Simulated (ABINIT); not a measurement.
# TlBr (Pm-3m): G0W0 in ABINIT against the plane-wave cutoff, part 2 of 2

How does the gap of TlBr (Pm-3m) converge in the plane-wave cutoff?

ABINIT 10.8.3; PBE and many-body steps on it, plane waves. Known limits of the many-body steps: not at the basis limit; exchange with frozen shells missing; no spin-orbit coupling; coarse k mesh.

So far. Step 5 (Empty states on the mesh, 4×4×4 mesh, 161 bands): On this mesh the gap is 1.864 eV. Step 6 (Screening, 4×4×4 mesh, 153 bands, screening to 195.9 eV): Local fields lower ε∞ by 15 %. On a Γ-centred mesh this coarse the value itself is usually too large, while a short band sum pulls it down.

### 8. Screening, 4×4×4 mesh, 153 bands, screening to 195.9 eV

This step: RPA screening on PBE, plane waves, norm-conserving pseudopotentials.

run.abi

```
acell 3*1.0 Angstrom
rprim 
  3.980000000000 0.000000000000 0.000000000000
  0.000000000000 3.980000000000 0.000000000000
  0.000000000000 0.000000000000 3.980000000000
ntypat 2
znucl 81 35
natom 2
typat 1 2
xred 
  0.000000000000 0.000000000000 0.000000000000
  0.500000000000 0.500000000000 0.500000000000
pp_dirpath "pseudos"
pseudos "Tl.upf, Br.upf"
ecut 22
ngkpt 4 4 4
nshiftk 1
shiftk 0 0 0
kptopt 1
chksymbreak 0
istwfk *1
occopt 1
irdwfk 1
optdriver 3
nband 153
ecuteps 7.2
inclvkb 2
awtr 1
symchi 1
indata_prefix "in"
outdata_prefix "out"
tmpdata_prefix "tmp"
```

Run with:

```sh
$ OMP_NUM_THREADS=1 mpirun -n 4 abinit run.abi > log
```

Output:

```text
.Version 10.8.3 of ABINIT. v10.8.2 released Aug 2026.

 Symmetries : space group Pm -3 m (#221); Bravais cP (primitive cubic)
[... echo of the input left out ...]
== DATASET  1 ==================================================================
-   mpi_nproc: 4, omp_nthreads: 1 (-1 if OMP is not activated)

--- !DatasetInfo
iteration_state: {dtset: 1, }
dimensions: {natom: 2, nkpt: 10, mband: 153, nsppol: 1, nspinor: 1, nspden: 1, mpw: 2176, }
cutoff_energies: {ecut:  22.0, pawecutdg:  -1.0, }
electrons: {nelect:   2.00000000E+01, charge:   0.00000000E+00, occopt:   1.00000000E+00, tsmear:   1.00000000E-02, }

 SCREENING: Calculation of the susceptibility and dielectric matrices

 Based on a program developped by R.W. Godby, V. Olevano, G. Onida, and L. Reining.
 Incorporated in ABINIT by V. Olevano, G.-M. Rignanese, and M. Torrent.
.Using double precision arithmetic ; gwpc =  8

[... cell and pseudopotentials left out ...]
--------------------------------------------------------------------------------

 ==== K-mesh for the wavefunctions ====
 Number of points in the irreducible wedge :    10
[... list of points left out ...]
 Together with 48 symmetry operations and time-reversal symmetry
 yields    64 points in the full Brillouin Zone.

 ==== Q-mesh for the screening function ====
 Number of points in the irreducible wedge :    10
[... list of points left out ...]
 Together with 48 symmetry operations and time-reversal symmetry
 yields    64 points in the full Brillouin Zone.

 setmesh: FFT mesh size selected  =    25x   25x   25
          total number of points  =        15625

 vcoul_init : cutoff-mode = AUXILIARY_FUNCTION
 q-points for optical limit:   1
     1)      0.000010    0.000020    0.000030

- screening: taking advantage of time-reversal symmetry
- Maximum band index for partially occupied states nbvw = 10
- Remaining bands to be divided among processors   nbcw = 143
- Number of bands treated by each node ~35

 Number of electrons calculated from density =   20.0000; Expected =   20.0000
 average of density, n =  0.047009
 r_s =    1.7189
 omega_plasma =   20.9145 [eV]

 calculating chi0 at frequencies [eV] :
  1    0.000000E+00    0.000000E+00
  2    0.000000E+00    2.091451E+01

--------------------------------------------------------------------------------
  q-point number  1        q = ( 0.000000, 0.000000, 0.000000) [r.l.u.]
--------------------------------------------------------------------------------
[... chi0 elements left out ...]
 For q-point:  0.000010 0.000020 0.000030
  dielectric constant =   6.5329
  dielectric constant without local fields =   7.7107

  Average fulfillment of the sum rule on Im[epsilon] for q-point    1 :    108.44  [%]
[... wings left out ...]
  q-point number  2        q = ( 0.250000, 0.000000, 0.000000) [r.l.u.]
--------------------------------------------------------------------------------
[... chi0 elements left out ...]
  Average fulfillment of the sum rule on Im[epsilon] for q-point    2 :    135.91  [%]

 [... 8 further q-points ...]
```

The job ended after 29 s (4 MPI ranks of AMD EPYC 7R13 (Zen 3), shared host; peak memory 0.89 GiB).

Numbers from this step:

| Property | Result |
| --- | --- |
| ε∞ with local fields, on this mesh, along the program's q direction | 6.533 |
| the same without local fields | 7.711 |
| plasma frequency | 20.91 eV |
| plane waves in the screening matrix | 389 |

### 9. 22 Ha

The self-energy is evaluated for the states that the input lists, and the levels follow from it, in one-shot runs by the linearised quasiparticle equation.

This step: G0W0 on PBE, plane waves, norm-conserving pseudopotentials.

Changes to run.abi since step 8:

```diff
@@ -23,8 +23,17 @@
 irdwfk 1
-optdriver 3
+optdriver 4
 nband 153
+gwcalctyp 0
+ecutsigx 22
+symsigma 1
+nkptgw 2
+kptgw 
+  0.5000000000 0.0000000000 0.0000000000
+  0.0000000000 0.0000000000 0.0000000000
+bdgw 
+  8 13
+  8 12
 ecuteps 7.2
-inclvkb 2
-awtr 1
-symchi 1
+irdscr 1
+ppmodel 1
 indata_prefix "in"
```

Output:

```text
.Version 10.8.3 of ABINIT. v10.8.2 released Aug 2026.

 Symmetries : space group Pm -3 m (#221); Bravais cP (primitive cubic)
[... echo of the input left out ...]
== DATASET  1 ==================================================================
-   mpi_nproc: 4, omp_nthreads: 1 (-1 if OMP is not activated)

--- !DatasetInfo
iteration_state: {dtset: 1, }
dimensions: {natom: 2, nkpt: 10, mband: 153, nsppol: 1, nspinor: 1, nspden: 1, mpw: 2176, }
cutoff_energies: {ecut:  22.0, pawecutdg:  -1.0, }
electrons: {nelect:   2.00000000E+01, charge:   0.00000000E+00, occopt:   1.00000000E+00, tsmear:   1.00000000E-02, }

 SIGMA: Calculation of the GW corrections

 Based on a program developped by R.W. Godby, V. Olevano, G. Onida, and L. Reining.
 Incorporated in ABINIT by V. Olevano, G.-M. Rignanese, and M. Torrent.
.Using double precision arithmetic ; gwpc =  8

[... cell and pseudopotentials left out ...]
--------------------------------------------------------------------------------

 ==== K-mesh for the wavefunctions ====
 Number of points in the irreducible wedge :    10
[... list of points left out ...]
 Together with 48 symmetry operations and time-reversal symmetry
 yields    64 points in the full Brillouin Zone.

 ==== Q-mesh for screening function ====
 Number of points in the irreducible wedge :    10
[... list of points left out ...]
 Together with 48 symmetry operations and time-reversal symmetry
 yields    64 points in the full Brillouin Zone.

 vcoul_init : cutoff-mode = AUXILIARY_FUNCTION
 q-points for optical limit:   1
     1)      0.000010    0.000020    0.000030
 setmesh: FFT mesh size selected  =    32x   32x   32
          total number of points  =        32768

 Number of electrons calculated from density =   20.0000; Expected =   20.0000
[...]
number of omega for Sigma on real axis              0
 max omega for Sigma on real axis  [eV]           0.00
 zcut for avoiding poles [eV]                     0.10

 EPSILON^-1 parameters (SCR file):
 dimension of the eps^-1 matrix on file            389
 dimension of the eps^-1 matrix used               389
 number of plane-waves for wavefunctions          2103
 number of bands                                   153
 number of q-points in IBZ                          10
 number of frequencies                               2
 number of real frequencies                          1
 number of imag frequencies                          1

 matrix elements of self-energy operator (all in [eV])

 Perturbative Calculation

--- !SelfEnergy_ee
iteration_state: {dtset: 1, }
kpoint     : [   0.500,    0.000,    0.000, ]
spin       : 1
KS_gap     :    1.861
QP_gap     :    2.826
Delta_QP_KS:    0.966
data: !SigmaeeData |
     Band     E0 <VxcDFT>   SigX SigC(E0)      Z dSigC/dE  Sig(E)    E-E0       E
        8   1.392 -13.039 -16.516   2.371   0.782  -0.279 -13.904  -0.865   0.527
        9   1.392 -13.039 -16.516   2.371   0.782  -0.279 -13.904  -0.865   0.527
       10   2.193 -13.337 -15.805   1.255   0.794  -0.259 -14.300  -0.964   1.230
[...]
--- !SelfEnergy_ee
iteration_state: {dtset: 1, }
kpoint     : [   0.000,    0.000,    0.000, ]
spin       : 1
KS_gap     :    8.319
QP_gap     :    9.668
Delta_QP_KS:    1.348
data: !SigmaeeData |
     Band     E0 <VxcDFT>   SigX SigC(E0)      Z dSigC/dE  Sig(E)    E-E0       E
[...]
11   9.213  -8.095  -3.647  -3.993   0.818  -0.222  -7.723   0.373   9.586
       12   9.213  -8.095  -3.647  -3.993   0.818  -0.222  -7.723   0.373   9.586

== END DATASET(S) ==============================================================
================================================================================

 -outvars: echo values of variables after computation  --------
           etotal      0.0000000000E+00
            nband         153
             nkpt          10
          spgroup         221
 [... the other variables as echoed above ...]

 Calculation completed.
```

The job ended after 39 s (4 MPI ranks; peak memory 1.1 GiB; 2.6 min of CPU time).

Numbers from this step:

```yaml
g0w0_gap_on_the_points_computed: 2.826 eV
starting_gap_on_the_mesh: 1.861 eV
k_of_the_valence_top: 0.5, 0, 0
k_of_the_conduction_bottom: 0.5, 0, 0
z_at_the_valence_top: 0.794
z_at_the_conduction_bottom: 0.822
least_direct_g0w0_gap_on_the_computed_points: 2.826 eV
```

The gap on the mesh goes from 1.86 eV to 2.83 eV, a correction of +0.97 eV.

### 10. Screening, 4×4×4 mesh, 153 bands, screening to 195.9 eV

This step: RPA screening on PBE, plane waves, norm-conserving pseudopotentials.

Changes to run.abi since step 9:

```diff
@@ -14,3 +14,3 @@
 pseudos "Tl.upf, Br.upf"
-ecut 22
+ecut 27
 ngkpt 4 4 4
@@ -23,17 +23,8 @@
 irdwfk 1
-optdriver 4
+optdriver 3
 nband 153
-gwcalctyp 0
-ecutsigx 22
-symsigma 1
-nkptgw 2
-kptgw 
-  0.5000000000 0.0000000000 0.0000000000
-  0.0000000000 0.0000000000 0.0000000000
-bdgw 
-  8 13
-  8 12
 ecuteps 7.2
-irdscr 1
-ppmodel 1
+inclvkb 2
+awtr 1
+symchi 1
 indata_prefix "in"
```

Output:

```text
.Version 10.8.3 of ABINIT. v10.8.2 released Aug 2026.

 Symmetries : space group Pm -3 m (#221); Bravais cP (primitive cubic)
[... echo of the input left out ...]
== DATASET  1 ==================================================================
-   mpi_nproc: 4, omp_nthreads: 1 (-1 if OMP is not activated)

--- !DatasetInfo
iteration_state: {dtset: 1, }
dimensions: {natom: 2, nkpt: 10, mband: 153, nsppol: 1, nspinor: 1, nspden: 1, mpw: 2897, }
cutoff_energies: {ecut:  27.0, pawecutdg:  -1.0, }
[...]
--------------------------------------------------------------------------------
[... chi0 elements left out ...]
 For q-point:  0.000010 0.000020 0.000030
  dielectric constant =   6.5279
  dielectric constant without local fields =   7.7052

  Average fulfillment of the sum rule on Im[epsilon] for q-point    1 :    108.42  [%]
[... wings left out ...]
  q-point number  2        q = ( 0.250000, 0.000000, 0.000000) [r.l.u.]
--------------------------------------------------------------------------------
[... chi0 elements left out ...]
  Average fulfillment of the sum rule on Im[epsilon] for q-point    2 :    135.88  [%]

 [... 8 further q-points ...]
```

Run time: 40 s. Hardware: 4 MPI ranks; peak memory 1 GiB.

Numbers from this step:

```yaml
eps_infinity_with_local_fields_on_this_mesh_along_the_program_s_q_direction: 6.528
the_same_without_local_fields: 7.705
plasma_frequency: 20.91 eV
plane_waves_in_the_screening_matrix: 389
```

### 11. 27 Ha

This step: G0W0 on PBE, plane waves, norm-conserving pseudopotentials.

Changes to run.abi since step 10:

```diff
@@ -23,8 +23,17 @@
 irdwfk 1
-optdriver 3
+optdriver 4
 nband 153
+gwcalctyp 0
+ecutsigx 27
+symsigma 1
+nkptgw 2
+kptgw 
+  0.5000000000 0.0000000000 0.0000000000
+  0.0000000000 0.0000000000 0.0000000000
+bdgw 
+  8 13
+  8 12
 ecuteps 7.2
-inclvkb 2
-awtr 1
-symchi 1
+irdscr 1
+ppmodel 1
 indata_prefix "in"
```

Output:

```text
.Version 10.8.3 of ABINIT. v10.8.2 released Aug 2026.

 Symmetries : space group Pm -3 m (#221); Bravais cP (primitive cubic)
[... echo of the input left out ...]
== DATASET  1 ==================================================================
-   mpi_nproc: 4, omp_nthreads: 1 (-1 if OMP is not activated)

--- !DatasetInfo
iteration_state: {dtset: 1, }
dimensions: {natom: 2, nkpt: 10, mband: 153, nsppol: 1, nspinor: 1, nspden: 1, mpw: 2897, }
cutoff_energies: {ecut:  27.0, pawecutdg:  -1.0, }
[...]
Band     E0 <VxcDFT>   SigX SigC(E0)      Z dSigC/dE  Sig(E)    E-E0       E
[...]
11   9.211  -8.096  -3.650  -3.992   0.818  -0.222  -7.725   0.371   9.582
       12   9.211  -8.096  -3.650  -3.992   0.818  -0.222  -7.725   0.371   9.582

== END DATASET(S) ==============================================================
================================================================================

 -outvars: echo values of variables after computation  --------
           etotal      0.0000000000E+00
            nband         153
             nkpt          10
          spgroup         221
 [... the other variables as echoed above ...]

 Calculation completed.
```

Run time: 40 s. Hardware: 4 MPI ranks; peak memory 1.3 GiB; 2.6 min of CPU time.

This step gave:

* G0W0 gap on the points computed: 2.83 eV
* starting gap on the mesh: 1.863 eV
* k of the valence top: 0.5, 0, 0
* k of the conduction bottom: 0.5, 0, 0
* least direct G0W0 gap on the computed points: 2.83 eV

Against the run before, the gap moves by +0.004 eV.

### 12. Screening, 4×4×4 mesh, 153 bands, screening to 195.9 eV

This step: RPA screening on PBE, plane waves, norm-conserving pseudopotentials.

Changes to run.abi since step 11:

```diff
@@ -14,3 +14,3 @@
 pseudos "Tl.upf, Br.upf"
-ecut 27
+ecut 34
 ngkpt 4 4 4
@@ -23,17 +23,8 @@
 irdwfk 1
-optdriver 4
+optdriver 3
 nband 153
-gwcalctyp 0
-ecutsigx 27
-symsigma 1
-nkptgw 2
-kptgw 
-  0.5000000000 0.0000000000 0.0000000000
-  0.0000000000 0.0000000000 0.0000000000
-bdgw 
-  8 13
-  8 12
 ecuteps 7.2
-irdscr 1
-ppmodel 1
+inclvkb 2
+awtr 1
+symchi 1
 indata_prefix "in"
```

Output:

```text
.Version 10.8.3 of ABINIT. v10.8.2 released Aug 2026.

 Symmetries : space group Pm -3 m (#221); Bravais cP (primitive cubic)
[... echo of the input left out ...]
== DATASET  1 ==================================================================
-   mpi_nproc: 4, omp_nthreads: 1 (-1 if OMP is not activated)

--- !DatasetInfo
iteration_state: {dtset: 1, }
dimensions: {natom: 2, nkpt: 10, mband: 153, nsppol: 1, nspinor: 1, nspden: 1, mpw: 4068, }
cutoff_energies: {ecut:  34.0, pawecutdg:  -1.0, }
[...]
--------------------------------------------------------------------------------
[... chi0 elements left out ...]
 For q-point:  0.000010 0.000020 0.000030
  dielectric constant =   6.5267
  dielectric constant without local fields =   7.7039

  Average fulfillment of the sum rule on Im[epsilon] for q-point    1 :    108.42  [%]
[... wings left out ...]
  q-point number  2        q = ( 0.250000, 0.000000, 0.000000) [r.l.u.]
--------------------------------------------------------------------------------
[... chi0 elements left out ...]
  Average fulfillment of the sum rule on Im[epsilon] for q-point    2 :    135.88  [%]

 [... 8 further q-points ...]
```

The job ended after 44 s (4 MPI ranks; peak memory 1.3 GiB).

Numbers from this step:

| Quantity | Value |
| --- | --- |
| ε∞ with local fields, on this mesh, along the program's q direction | 6.527 |
| the same without local fields | 7.704 |
| plasma frequency | 20.91 eV |
| plane waves in the screening matrix | 389 |

### 13. 34 Ha

This step: G0W0 on PBE, plane waves, norm-conserving pseudopotentials.

Changes to run.abi since step 12:

```diff
@@ -23,8 +23,17 @@
 irdwfk 1
-optdriver 3
+optdriver 4
 nband 153
+gwcalctyp 0
+ecutsigx 34
+symsigma 1
+nkptgw 2
+kptgw 
+  0.5000000000 0.0000000000 0.0000000000
+  0.0000000000 0.0000000000 0.0000000000
+bdgw 
+  8 13
+  8 12
 ecuteps 7.2
-inclvkb 2
-awtr 1
-symchi 1
+irdscr 1
+ppmodel 1
 indata_prefix "in"
```

Output:

```text
.Version 10.8.3 of ABINIT. v10.8.2 released Aug 2026.

 Symmetries : space group Pm -3 m (#221); Bravais cP (primitive cubic)
[... echo of the input left out ...]
== DATASET  1 ==================================================================
-   mpi_nproc: 4, omp_nthreads: 1 (-1 if OMP is not activated)

--- !DatasetInfo
iteration_state: {dtset: 1, }
dimensions: {natom: 2, nkpt: 10, mband: 153, nsppol: 1, nspinor: 1, nspden: 1, mpw: 4068, }
cutoff_energies: {ecut:  34.0, pawecutdg:  -1.0, }
[...]
Band     E0 <VxcDFT>   SigX SigC(E0)      Z dSigC/dE  Sig(E)    E-E0       E
[...]
11   9.211  -8.096  -3.651  -3.992   0.818  -0.222  -7.726   0.370   9.581
       12   9.211  -8.096  -3.651  -3.992   0.818  -0.222  -7.726   0.370   9.581

== END DATASET(S) ==============================================================
================================================================================

 -outvars: echo values of variables after computation  --------
           etotal      0.0000000000E+00
            nband         153
             nkpt          10
          spgroup         221
 [... the other variables as echoed above ...]

 Calculation completed.
```

Wall time 40 s (4 MPI ranks); peak memory 1.5 GiB.

This step gave:

```yaml
g0w0_gap_on_the_points_computed: 2.83 eV
starting_gap_on_the_mesh: 1.864 eV
k_of_the_valence_top: 0.5, 0, 0
k_of_the_conduction_bottom: 0.5, 0, 0
least_direct_g0w0_gap_on_the_computed_points: 2.83 eV
```

Against the run before, the gap moves by +0.000 eV.

### 14. Side by side

Times are wall times on 4 MPI ranks of AMD EPYC 7R13 (Zen 3), shared host, good to a factor of about two. A run's time includes the screening step that it read.

```
  run   mesh  bands  screening cutoff (eV)  DFT gap (eV)  gap on the mesh (eV)  direct (eV)  ε∞ used  time
16 Ha  4×4×4    153                  195.9         1.858                 2.833        2.833     6.55  71 s
22 Ha  4×4×4    153                  195.9         1.861                 2.826        2.826     6.53  68 s
27 Ha  4×4×4    153                  195.9         1.863                 2.830        2.830     6.53  80 s
34 Ha  4×4×4    153                  195.9         1.864                 2.830        2.830     6.53  84 s
```

### 15. Summary of results

```json
{
 "16 Ha": "2.833 eV",
 "22 Ha": "2.826 eV",
 "27 Ha": "2.830 eV",
 "34 Ha": "2.830 eV",
 "known limits": "not at the basis limit; exchange with frozen shells missing; no spin-orbit coupling; coarse k mesh"
}
```

The setting moved: plane-wave cutoff. From 16 Ha to 34 Ha the gap moves by −0.003 eV. It holds to 0.03 eV from 16 Ha on. Bands and screening cutoff are coupled, so a series along one setting does not show full convergence. Bands and cutoff are finite, so the gap is not at the basis limit. The miss can reach some tenths of an eV and take either sign; the mesh is an error of its own. In the G0W0 runs levels were corrected at 2 k points alone, so a gap called «on the mesh» is the least over those, and an edge elsewhere would be missed. The 4×4×4 mesh is coarse for this cell, which bears on the long-range parts of exchange and screening. Where an edge is built on 6p states of lead, bismuth or thallium, scalar-relativistic gaps usually stand too wide, by a few tenths to over one eV. The norm-conserving file of at least one element keeps a d shell over frozen s and p shells of the same row. Exchange with those shells is missing from the self-energy, an error of 0.3 to 0.9 eV in cases checked, whose sign depends on which edge lies on those atoms. The many-body steps are scalar-relativistic: spin-orbit coupling is not in them.

[Paths, hosts, dates, memory and timing lines, banners, echoed tables and standing remarks are left out of the program output.]

[Logs are printed without paths, hosts, clocks, repeated set-up lines and the standing remarks that a program may print on its own settings, such as how far it seeks lower states.]

[Runs of the session that timed out or met a known fault of the program may be left out.]

[Hosts, paths, dates, database ids (printed as entryN), source tags and the programs' standing remarks are cut or masked in the printed files.]

[G0W0 gaps are taken among the corrected bands and points alone; a level outside them can change the order at an edge.]

[Where the unnamed code stands beside ABINIT at settings called matched, ABINIT's density can come from a denser mesh and the files from another edition; pairs whose starting gaps differed by over 0.03 eV were left out, so agreement reads better than it is.]
